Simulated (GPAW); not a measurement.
## BN (Fmm2): G0W0 with GPAW, start to end

How does a plane-wave GW calculation on BN (Fmm2) run from the first input to the gap?

Calculated with GPAW 26.7.0; LDA and many-body steps on it, plane waves.

## 1. Starting point

Symmetry: Fmm2, No. 42, orthorhombic system. The conventional cell has a = 2.503 Å, b = 6.991 Å, c = 4.332 Å, α = 90.00°, β = 90.00°, γ = 90.00°. Nearest to B lie 3 N at 1.44 Å. Nearest to N lie 3 B at 1.44 Å. Farther neighbours and most contacts between anions are not listed.

As a file:

```cif
data_structure
_symmetry_space_group_name_H-M 'P 1'
_symmetry_Int_Tables_number 1
_cell_length_a 4.1121
_cell_length_b 2.5017
_cell_length_c 3.7127
_cell_angle_alpha 80.290
_cell_angle_beta 36.846
_cell_angle_gamma 62.865
_cell_volume 18.95
loop_
_atom_site_label
_atom_site_type_symbol
_atom_site_fract_x
_atom_site_fract_y
_atom_site_fract_z
_atom_site_occupancy
B1 B 0.00005 0.00005 0.99995 1
N2 N 0.66667 0.66667 0.33333 1
```

The cell and positions are those that the Materials Project relaxed with its own functionals (PBE, PBE+U or r2SCAN), kept fixed. This is not the form that BN usually takes at ambient conditions.

## 2. Ground state

This step: GPAW 26.7.0; DFT, LDA, plane waves, PAW.

The ground-state density comes first.

run.py reads:

```python
import json
import numpy as np
from gpaw.mpi import world
from ase import Atoms
from gpaw import GPAW, PW, FermiDirac

atoms = Atoms(['B', 'N'],
    cell=[[0.0000000000, 3.4953158300, 2.1660912400],
      [1.2516321000, 0.0000000000, 2.1660912400],
      [1.2516321000, 3.4953158300, 0.0000000000]],
    scaled_positions=[[0.0000486500, 0.0000486500, 0.9999513500],
      [0.6666666667, 0.6666666667, 0.3333333333]],
    pbc=(True, True, True))
calc = GPAW(mode=PW(600),
    xc='LDA',
    kpts={'size': (12, 12, 12), 'gamma': True},
    occupations=FermiDirac(0.001),
    nbands=-7,
    convergence={'density': 1e-6, 'bands': -3},
    maxiter=100,
    txt='gs.txt')
atoms.calc = calc
res = {'energy': atoms.get_potential_energy()}
kpts = calc.get_ibz_k_points()
res['kpts'] = kpts
res['eigenvalues'] = [calc.get_eigenvalues(kpt=k) for k in range(len(kpts))]
res['n_electrons'] = calc.get_number_of_electrons()
calc.write('gs.gpw')

if world.rank == 0:
    with open('result.json', 'w') as f:
        json.dump(res, f, default=lambda x: x.tolist())
```

Command:

```console
> mpirun -n 4 gpaw python run.py
```

Numbers of over 12 decimals in the logs are rounded to 6 here.

Output:

```text
__  _  _
 | _ |_)|_||  |
 |__||  | ||/\| - 26.7.0

Input parameters:
  mode=PW(ecut=600.0),
  convergence={'density': 1e-06, 'bands': -3},
  kpts=MonkhorstPack(size=(12, 12, 12), gamma=True),
  maxiter=100,
  nbands=-7,
  occupations=Occupations(name='fermi-dirac', width=0.001, fixmagmom=False),
  xc=XC(name='LDA')
  [... matrices ...]
Diagonalizing LCAO Hamiltonian
Converting LCAO to pw mode

       N

       B

Atoms  # Å, Bohr magnetons
|   | symbol |        x |        y |        z |    initial magnetic moments |
| 0 |      B | 1.251632 | 3.495316 | 0.000211 | ( 0.0000,  0.0000,  0.0000) |
| 1 |      N | 1.251632 | 3.495316 | 2.888122 | ( 0.0000,  0.0000,  0.0000) |

Unit cell  # Å
| periodic |        x |        y |        z |  lengths |    angles |
|      yes | 0.000000 | 3.495316 | 2.166091 | 4.112078 | 80.289625 |
|      yes | 1.251632 | 0.000000 | 2.166091 | 2.501706 | 36.845822 |
|      yes | 1.251632 | 3.495316 | 0.000000 | 3.712656 | 62.864553 |

Number of symmetries: 4
Symmetry operations  # r_c * U_cc + t_c -> r_c
|   | kind |            matrix            |
| 0 |  σ   |  1, 0, 0,  1, 0,-1,  1,-1, 0 |
| 1 |  E   |  1, 0, 0,  0, 1, 0,  0, 0, 1 |
| 2 |  C2  |  0, 1,-1,  1, 0,-1,  0, 0,-1 |
| 3 |  σ   |  0, 1,-1,  0, 1, 0, -1, 1, 0 |

BZ-sampling:
  Number of BZ points: 1728
  Number of IBZ points: 280

  Monkhorst-Pack size: [12, 12, 12]
  Monkhorst-Pack shift: [0.041667, 0.041667, 0.041667]

K-points  # in reciprocal-cell coordinates
|     |                                coordinates |     weight |
|   0 | ( -0.00000000,  -0.00000000,  -0.00000000) | 0.00057870 |
|   1 | ( -0.00000000,   0.08333333,   0.08333333) | 0.00115741 |
|   2 | ( -0.00000000,   0.16666667,   0.16666667) | 0.00115741 |
|   3 | ( -0.00000000,   0.25000000,   0.25000000) | 0.00115741 |
|   4 | ( -0.00000000,   0.33333333,   0.33333333) | 0.00115741 |
|   5 | ( -0.00000000,   0.41666667,   0.41666667) | 0.00115741 |
|   6 | ( -0.00000000,   0.50000000,   0.50000000) | 0.00057870 |
|   7 | (  0.08333333,  -0.41666667,   0.50000000) | 0.00115741 |
|   8 | (  0.08333333,  -0.00000000,   0.08333333) | 0.00115741 |
|   9 | (  0.08333333,   0.08333333,  -0.00000000) | 0.00115741 |
| ... |                                            |            |
| 279 | (  0.50000000,   0.50000000,   0.50000000) | 0.00231481 |

Plane wave coefficients: 650
Cutoff: 600.0 eV

Spin-components: 1 (collinear spins)
Bands:           11
Projectors:      10
Spin-degeneracy: 2
Datatype:        complex128

  Storage: CPU
  Wave functions: 30_800_000 bytes (7_700_000 per core)
  Projectors: 58_800_000 bytes (14_700_000 per core)
  [... matrices ...]
Parallelization:
  kpt:    4
  domain: 1
  band:   1

Density:
  Valence electrons: 8.0
  Components: 1
  Grid points: [24 24 24]
  Charge: 0.0  # |e|

Potential:
  Grid points: [24 24 24]

species:
  B:
    name:    Boron
    Z:       5.0
    valence: 3
    core:    2
    charge:  0.0  # [|e|]
    compensation charges:
      type: gauss
      rc: 0.20  # [Å]
      lmax: 2
    cutoffs:
      filter: 1.14  # [Å]
      core: 1.42  # [Å]
    projectors
    | kind |    occ | energy [eV] | rcut [Å] |
    |   2s |  2.000 |      -9.383 |    0.635 |
    |   2p |  1.000 |      -3.714 |    0.635 |
    |    s |        |      17.828 |    0.635 |
    |    p |        |      23.498 |    0.635 |
    |    d |        |       0.000 |    0.635 |

    Using partial waves for B as LCAO basis

  N:
    name:    Nitrogen
    Z:       7.0
    valence: 5
    core:    2
    charge:  0.0  # [|e|]
    compensation charges:
      type: gauss
      rc: 0.18  # [Å]
      lmax: 2
    cutoffs:
      filter: 1.11  # [Å]
      core: 0.96  # [Å]
    projectors
    | kind |    occ | energy [eV] | rcut [Å] |
    |   2s |  2.000 |     -18.420 |    0.603 |
    |   2p |  3.000 |      -7.237 |    0.529 |
    |    s |        |       8.791 |    0.603 |
    |    p |        |      19.974 |    0.529 |
    |    d |        |       0.000 |    0.577 |

    Using partial waves for N as LCAO basis

Reference energy: -2133.488728  # eV

eigensolver:
  PPCG
  Converge bands: -3
  niter=2

density mixing:
  MSR1-Mixer
  Pratt-step length: 0.05
  Maximum mixing coefficient: 0.75
  Old densities: 10
  SVD Regularization: 0.005
  Good broyden scale: 1.0
  Trust region scale: 1.0
  Backstep threshold: 4.0
  History deletion threshold: 6.0
  Fourier metric: weight=20.0, sigma=0.015

occupation numbers:
  Fermi-Dirac:
    width: 0.0010  # eV

poisson solver:
  ecut: 4800.0  # eV

xc functional:
  name: None

Initialization done in: 1.818 s

convergence criteria:
- Maximum integral of absolute [dens]ity change: 1e-06 electrons / valence electron
- Maximum [total energy] change in last 3 cyles: 0.0005 eV / valence electron
- Maximum integral of absolute [eigenst]ate change: 4e-08 eV^2 / valence electron
maximum number of iterations: 100

SCF iterations
|iter     |     time |      energy | eigst |  dens |
|iter:   1|  |  -20.881798 | +1.47 |       |
|iter:   2|  |  -20.542758 | +0.50 | -0.64 |
|iter:   3|  |  -19.199734 | -0.46 | -0.69 |
|iter:   4|  |  -19.165352 | -2.04 | -1.34 |
|iter:   5|  |  -19.161682 | -2.83 | -1.73 |
|iter:   6|  |  -19.161602c| -4.02 | -2.34 |
|iter:   7|  |  -19.161602c| -6.00 | -3.52 |
|iter:   8|  |  -19.161602c| -7.53c| -4.11 |
|iter:   9|  |  -19.161602c| -8.32c| -5.45 |
|iter:  10|  |  -19.161602c| -9.23c| -6.13c|

Converged in 10 steps
SCF loop duration: 14.130 s (1.413 s/step)
Energy contributions relative to reference atoms: (reference = -2133.488728)
  [... matrices ...]
Energy contributions:
  Kinetic:          16.915594
  Coulomb:         -16.914053
  Zero:             -0.003078
  External:          0.000000
  Xc:              -19.160065
  Entropy:          -0.000000
  Spinorbit:         0.000000
  ----------------------------
  Free energy:     -19.161602
  Extrapolated:    -19.161602

dipole moment: (0.000001, 0.000004, -5.737950)  # |e|*Ang

Fermi level: 3.926
Eigenvalues  # (at kpt = [-0.000, -0.000, -0.000])
| band index |      eig [eV] | occ [0-2] |
|          0 |       -14.313 |     2.000 |
|          1 |        -1.146 |     2.000 |
|          2 |         1.945 |     2.000 |
|          3 |         1.957 |     2.000 |
|          4 |         7.884 |     0.000 |
|          5 |        14.774 |     0.000 |
|          6 |        14.834 |     0.000 |
|          7 |        16.173 |     0.000 |
|          8 |        17.849 |     0.000 |
|          9 |        28.697 |     0.000 |
|         10 |        29.661 |     0.000 |

Gap: 3.651 eV
Transition (v -> c):
  (s=0, k=256, n=3, [0.50, 0.33, -0.17]) -> (s=0, k=6, n=4, [-0.00, 0.50, 0.50])
Direct/indirect transitions are different
Direct gap: 4.409 eV
Transition at: (s=0, k=4, n=3, [-0.00, 0.33, 0.33])
# Writing to gs.gpw (mode='')
  [... matrices ...]
```

Run time: 18 s. Hardware: 4 MPI ranks of Arm Neoverse V2, shared host; peak memory 0.67 GiB; 70 s of CPU time.

This step gave:

```yaml
total_energy: -19.16 eV
gap: 3.651 eV
k_of_the_valence_top: 0.5, 0.3333, -0.1667
k_of_the_conduction_bottom: 0, 0.5, 0.5
least_direct_gap: 4.409 eV
```

The gap is indirect, with the least direct gap 0.76 eV higher.

## 3. Bands along the symmetry lines

Levels along a band path, at the cheap level, show where the edges lie and whether the meshes to come will hold them.

run.py reads:

```python
import json
import numpy as np
from gpaw.mpi import world
from gpaw import GPAW

path = [[0.000000, 0.000000, 0.000000],
    [0.062500, 0.000000, 0.062500],
    [0.125000, 0.000000, 0.125000],
    [0.187500, 0.000000, 0.187500],
    [0.250000, 0.000000, 0.250000],
    [0.312500, 0.000000, 0.312500],
    [0.375000, 0.000000, 0.375000],
    [0.437500, 0.000000, 0.437500],
    [0.500000, 0.000000, 0.500000],
    [0.562500, 0.062500, 0.500000],
    [0.625000, 0.125000, 0.500000],
    [0.687500, 0.187500, 0.500000],
    [0.750000, 0.250000, 0.500000],
    [0.812500, 0.312500, 0.500000],
    [0.875000, 0.375000, 0.500000],
    [0.937500, 0.437500, 0.500000],
    [1.000000, 0.500000, 0.500000],
    [0.937500, 0.500000, 0.437500],
    [0.875000, 0.500000, 0.375000],
    [0.812500, 0.500000, 0.312500],
    [0.750000, 0.500000, 0.250000],
    [0.687500, 0.500000, 0.187500],
    [0.625000, 0.500000, 0.125000],
    [0.562500, 0.500000, 0.062500],
    [0.500000, 0.500000, 0.000000],
    [0.437500, 0.437500, 0.000000],
    [0.375000, 0.375000, 0.000000],
    [0.312500, 0.312500, 0.000000],
    [0.250000, 0.250000, 0.000000],
    [0.187500, 0.187500, 0.000000],
    [0.125000, 0.125000, 0.000000],
    [0.062500, 0.062500, 0.000000],
    [0.000000, 0.000000, 0.000000],
    [0.000000, 0.045691, 0.045691],
    [0.000000, 0.091382, 0.091382],
    [0.000000, 0.137073, 0.137073],
    [0.000000, 0.182764, 0.182764],
    [0.000000, 0.228455, 0.228455],
    [0.000000, 0.274146, 0.274146],
    [0.000000, 0.319838, 0.319838],
    [0.000000, 0.365529, 0.365529],
    [1.000000, 0.634471, 0.634471],
    [1.000000, 0.617662, 0.617662],
    [1.000000, 0.600854, 0.600854],
    [1.000000, 0.584045, 0.584045],
    [1.000000, 0.567236, 0.567236],
    [1.000000, 0.550427, 0.550427],
    [1.000000, 0.533618, 0.533618],
    [1.000000, 0.516809, 0.516809],
    [1.000000, 0.500000, 0.500000],
    [0.500000, 0.000000, 0.500000],
    [0.500000, 0.037677, 0.537677],
    [0.500000, 0.075354, 0.575354],
    [0.500000, 0.113031, 0.613031],
    [0.500000, 0.150707, 0.650707],
    [0.500000, 0.188384, 0.688384],
    [0.500000, 0.226061, 0.726061],
    [0.500000, 0.263738, 0.763738],
    [0.500000, 0.301415, 0.801415],
    [0.500000, 0.698585, 0.198585],
    [0.500000, 0.673762, 0.173762],
    [0.500000, 0.648939, 0.148939],
    [0.500000, 0.624116, 0.124116],
    [0.500000, 0.599293, 0.099293],
    [0.500000, 0.574469, 0.074469],
    [0.500000, 0.549646, 0.049646],
    [0.500000, 0.524823, 0.024823],
    [0.500000, 0.500000, 0.000000],
    [0.000000, 0.000000, 0.000000],
    [0.062500, 0.062500, 0.062500],
    [0.125000, 0.125000, 0.125000],
    [0.187500, 0.187500, 0.187500],
    [0.250000, 0.250000, 0.250000],
    [0.312500, 0.312500, 0.312500],
    [0.375000, 0.375000, 0.375000],
    [0.437500, 0.437500, 0.437500],
    [0.500000, 0.500000, 0.500000]]
calc = GPAW('gs.gpw').fixed_density(kpts=path,
    symmetry='off',
    nbands=14,
    convergence={'bands': 10},
    txt='bands.txt')
res = {}
kpts = calc.get_ibz_k_points()
res['kpts'] = kpts
res['eigenvalues'] = [calc.get_eigenvalues(kpt=k) for k in range(len(kpts))]
res['n_electrons'] = calc.get_number_of_electrons()

if world.rank == 0:
    with open('result.json', 'w') as f:
        json.dump(res, f, default=lambda x: x.tolist())
```

Command:

```console
> mpirun -n 4 gpaw python run.py
```

Output:

```text
Diagonalizing LCAO Hamiltonian
Converting LCAO to pw mode
convergence criteria:
- Maximum integral of absolute [eigenst]ate change: 4e-08 eV^2 / valence electron
maximum number of iterations: 100

SCF iterations
|iter     |     time |      energy | eigst |  dens |
|iter:   1|  |             | +2.16 |       |
|iter:   2|  |             | +0.78 |       |
|iter:   3|  |             | -0.86 |       |
|iter:   4|  |             | -2.49 |       |
|iter:   5|  |             | -4.20 |       |
|iter:   6|  |             | -5.77 |       |
|iter:   7|  |             | -7.29 |       |
|iter:   8|  |             | -8.21c|       |
SCF steps: 8
  __  _  _
 | _ |_)|_||  |
 |__||  | ||/\| - 26.7.0

Input parameters:
  mode=PW(ecut=600.0),
  convergence={'bands': 10},
  gpts=array([24, 24, 24]),
  kpts=KPoints(kpts=array([[0.      , 0.      , 0.      ],
         [0.0625  , 0.      , 0.0625  ],
         [0.125   , 0.      , 0.125   ],
         [0.1875  , 0.      , 0.1875  ],
[...]
[0.      , 0.045691, 0.045691],
         [0.      , 0.091382, 0.091382],
         [0.      , 0.137073, 0.137073],
[...]
[0.5     , 0.549646, 0.049646],
         [0.5     , 0.524823, 0.024823],
[...]
[0.375   , 0.375   , 0.375   ],
         [0.4375  , 0.4375  , 0.4375  ],
         [0.5     , 0.5     , 0.5     ]])),
  maxiter=100,
  nbands=14,
  occupations=Occupations(name='fermi-dirac', width=0.001, fixmagmom=False),
  parallel={},
  symmetry=Symmetry(point_group=False, time_reversal=False),
  xc=XC(name='LDA')
```

The job ended after 6.3 s (4 MPI ranks; peak memory 0.68 GiB; 25 s of CPU time).

This step gave:

```yaml
gap: 3.579 eV
k_of_the_valence_top: 0.5, 0.6489, 0.1489
k_of_the_conduction_bottom: 1, 0.5, 0.5
least_direct_gap: 4.419 eV
```

The gap is 3.579 eV, −0.073 eV from the run before at this level.

Electronic bands along the path, in eV, zero at the top of the highest filled band; v1 is the highest filled band, c1 the lowest empty one:

| point | v4 | v3 | v2 | v1 | c1 | c2 | c3 | c4 |
| --- | --- | --- | --- | --- | --- | --- | --- | --- |
| Γ | -17.75 | -4.59 | -1.50 | -1.48 | 4.44 | 11.33 | 11.39 | 12.73 |
| halfway | -17.65 | -5.53 | -1.49 | -1.49 | 6.57 | 11.34 | 11.35 | 12.50 |
| Y | -17.54 | -6.30 | -1.51 | -1.48 | 9.20 | 11.29 | 11.36 | 11.88 |
| halfway | -16.40 | -5.16 | -4.65 | -3.15 | 7.93 | 10.38 | 13.50 | 15.04 |
| T | -14.48 | -8.93 | -4.33 | -1.56 | 3.58 | 9.81 | 14.03 | 18.20 |
| halfway | -14.53 | -9.03 | -4.32 | -1.10 | 4.42 | 9.68 | 13.23 | 14.49 |
| Z | -14.59 | -9.12 | -4.30 | -0.59 | 5.58 | 9.26 | 11.74 | 13.35 |
| halfway | -16.58 | -5.27 | -3.11 | -3.11 | 6.31 | 9.57 | 11.01 | 15.87 |
| Γ | -17.75 | -4.59 | -1.50 | -1.48 | 4.44 | 11.33 | 11.39 | 12.73 |
| halfway | -15.93 | -6.12 | -4.45 | -2.32 | 7.45 | 7.61 | 12.61 | 14.94 |
| Σ0 | -13.98 | -8.24 | -6.90 | -0.60 | 3.99 | 11.91 | 13.30 | 16.92 |
| jump to U0 | -13.98 | -8.24 | -6.90 | -0.60 | 3.99 | 11.91 | 13.30 | 16.92 |
| halfway | -14.32 | -8.74 | -5.26 | -1.28 | 3.73 | 11.19 | 13.28 | 17.71 |
| T | -14.48 | -8.93 | -4.33 | -1.56 | 3.58 | 9.81 | 14.03 | 18.20 |
| jump to Y | -17.54 | -6.30 | -1.51 | -1.48 | 9.20 | 11.29 | 11.36 | 11.88 |
| halfway | -16.31 | -5.14 | -4.50 | -3.72 | 8.24 | 11.75 | 12.97 | 13.89 |
| C0 | -14.04 | -8.19 | -7.02 | -0.50 | 4.80 | 12.72 | 13.28 | 14.46 |
| jump to A0 | -14.04 | -8.19 | -7.02 | -0.50 | 4.80 | 12.72 | 13.28 | 14.46 |
| halfway | -14.24 | -8.69 | -6.03 | -0.18 | 5.25 | 11.27 | 12.45 | 14.44 |
| Z | -14.59 | -9.12 | -4.30 | -0.59 | 5.58 | 9.26 | 11.74 | 13.35 |
| jump to Γ | -17.75 | -4.59 | -1.50 | -1.48 | 4.44 | 11.33 | 11.39 | 12.73 |
| halfway | -16.56 | -5.22 | -3.38 | -3.12 | 6.71 | 9.28 | 11.00 | 15.81 |
| L | -14.54 | -9.03 | -4.30 | -1.10 | 4.39 | 9.72 | 12.88 | 15.16 |

The electronic bands as a text plot (rows in eV, shown from -8.0 to 9.6 only; labels by their first letter):

```
    9.2 |    +++       ++++ +      +  +      ++          +   + +
    8.5 |   +   +          +                   ++             +
    7.7 |        +                  ++
    7.0 |                  +                     +           ++
    6.3 |  +              + +      +  +           +
    5.6 | +       +     ++   +    +                +   +++  +  +
    4.8 |+             +      ++ +     +            +++   ++    +
    4.1 |          +  +         +       +++
    3.4 |           ++                     ++
    2.6 |
    1.9 |
    1.2 |
    0.4 |
   -0.3 |               **             ***          ******
   -1.0 |             **  *           *   **       *            *
   -1.8 |*******   ***        ****          **            **   *
   -2.5 |      ** *        * **   * **        **  *        ** *
   -3.2 |        *         **     **             *           *
   -4.0 |       * *********  **   *            **        * ** ***
   -4.7 |*       *             *** ***     **   **      * *
   -5.4 | **    **          *         *        ** *    *     *
   -6.2 |   ****                    ** *  *  **  * *
   -6.9 |                  *            **          ***       *
   -7.6 |         *                   *           **           *
         Γ   Y      T    Z      Γ       Σ|UT|Y     C|A  Z|Γ     L
```

## 4. Empty states on the mesh, 6×6×6 mesh, 40 bands

The sums over transitions need many empty states on a uniform mesh; this step solves for them.

run.py reads:

```python
import json
import numpy as np
from gpaw.mpi import world
from gpaw import GPAW

calc = GPAW('gs.gpw').fixed_density(kpts={'size': (6, 6, 6), 'gamma': True},
    nbands=46,
    convergence={'bands': 40},
    txt='nscf.txt')
calc.write('full.gpw', mode='all')
res = {}
kpts = calc.get_ibz_k_points()
res['kpts'] = kpts
res['eigenvalues'] = [calc.get_eigenvalues(kpt=k) for k in range(len(kpts))]
res['n_electrons'] = calc.get_number_of_electrons()

if world.rank == 0:
    with open('result.json', 'w') as f:
        json.dump(res, f, default=lambda x: x.tolist())
```

Command:

```console
> mpirun -n 4 gpaw python run.py
```

Output:

```text
Diagonalizing LCAO Hamiltonian
Converting LCAO to pw mode
convergence criteria:
- Maximum integral of absolute [eigenst]ate change: 4e-08 eV^2 / valence electron
maximum number of iterations: 100

SCF iterations
|iter     |     time |      energy | eigst |  dens |
|iter:   1|  |             | +4.27 |       |
|iter:   2|  |             | +3.03 |       |
|iter:   3|  |             | +2.00 |       |
[...]
|iter:  12|  |             | -6.56 |       |
|iter:  13|  |             | -7.20 |       |
|iter:  14|  |             | -7.70c|       |
SCF steps: 14
  __  _  _
 | _ |_)|_||  |
 |__||  | ||/\| - 26.7.0

Input parameters:
  mode=PW(ecut=600.0),
  convergence={'bands': 40},
  gpts=array([24, 24, 24]),
  kpts=MonkhorstPack(size=(6, 6, 6), gamma=True),
  maxiter=100,
  nbands=46,
  occupations=Occupations(name='fermi-dirac', width=0.001, fixmagmom=False),
  parallel={},
  xc=XC(name='LDA')
# Writing to full.gpw (mode='all')
  [... matrices ...]

timing:  # [seconds]
  Total: 0.035  # ━━━━━━━━━━━━━━━━━━━━━━━━━━━━━━━━━━━━━━━━━━━━━━━━━━━━━━━━━━━
```

It took 16 s on 4 MPI ranks; peak memory 0.69 GiB.

Numbers from this step:

```
gap                                                           : 3.651 eV
k of the valence top                                          : 0.5, 0.3333, -0.1667
k of the conduction bottom                                    : 0, 0.5, 0.5
least direct gap                                              : 4.409 eV
k points computed                                             : 46
lowest point of the top converged band, above the valence top : 77.1574 eV
```

On this mesh the gap is 3.651 eV.

[end of part 1 of 2]

[Paths, hosts, dates, memory and timing lines, banners, echoed tables and standing remarks are left out of the program output.]

[Logs are printed without paths, hosts, clocks, repeated set-up lines and the standing remarks that a program may print on its own settings, such as how far it seeks lower states.]

[Runs of the session that timed out or met a known fault of the program may be left out.]

[Hosts, paths, dates, database ids (printed as entryN), source tags and the programs' standing remarks are cut or masked in the printed files.]
